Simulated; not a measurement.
```
TiPd (Pm-3m): from the cell to its phonons
1.0
     3.13193    0.00000    0.00000
     0.00000    3.13193    0.00000
     0.00000    0.00000    3.13193
Ti Pd
1 1
Direct
  0.50000 0.50000 0.50000
  0.00000 0.00000 0.00000
# method: DFT PBEsol, scalar-relativistic, plane waves, PAW; PAW set soft_1
# program: unnamed code
# settings of one run: cutoff 420 eV, 16×16×16 k-mesh, 4×4×4 q-mesh, Methfessel-Paxton occupations, smearing width 0.2 eV, PAW set soft 1
# cost: 4 runs, 12 min in all on 4 threads of Arm Neoverse V1, shared host (the runs of this entry)
# notes: The program’s warnings: eigensolver not converged and vibrations at or below zero. With no gap, or one that is small against the smearing, the frequencies hang on the k mesh and the smearing, most of all near Kohn anomalies. The PAW files were made for PBE and serve the other functionals too. A phonon run warned that its eigensolver left some bands unconverged in a pass. These are harmonic frequencies at zero temperature: anharmonic shifts, linewidths and thermal expansion are left out.
# space group after relaxation (within 0.01 Å): Pm-3m
# volume per atom: 15.4 Å³
# electronic character: no gap on this mesh
# highest optical mode at the zone centre (no LO-TO term): 175 cm⁻¹
# lowest optical zone-centre mode: 175 cm⁻¹
# lowest mode on the q mesh (acoustic modes at Γ apart): -86.6 cm⁻¹
# highest frequency on the path or at a solved wavevector: 246 cm⁻¹
# imaginary modes on the 4×4×4 q mesh: yes
```

[Logs are printed without paths, hosts, clocks, repeated set-up lines and the standing remarks that a program may print on its own settings, such as how far it seeks lower states.]

[Hosts, paths, dates, database ids (printed as entryN), source tags and the programs' standing remarks are cut or masked in the printed files.]
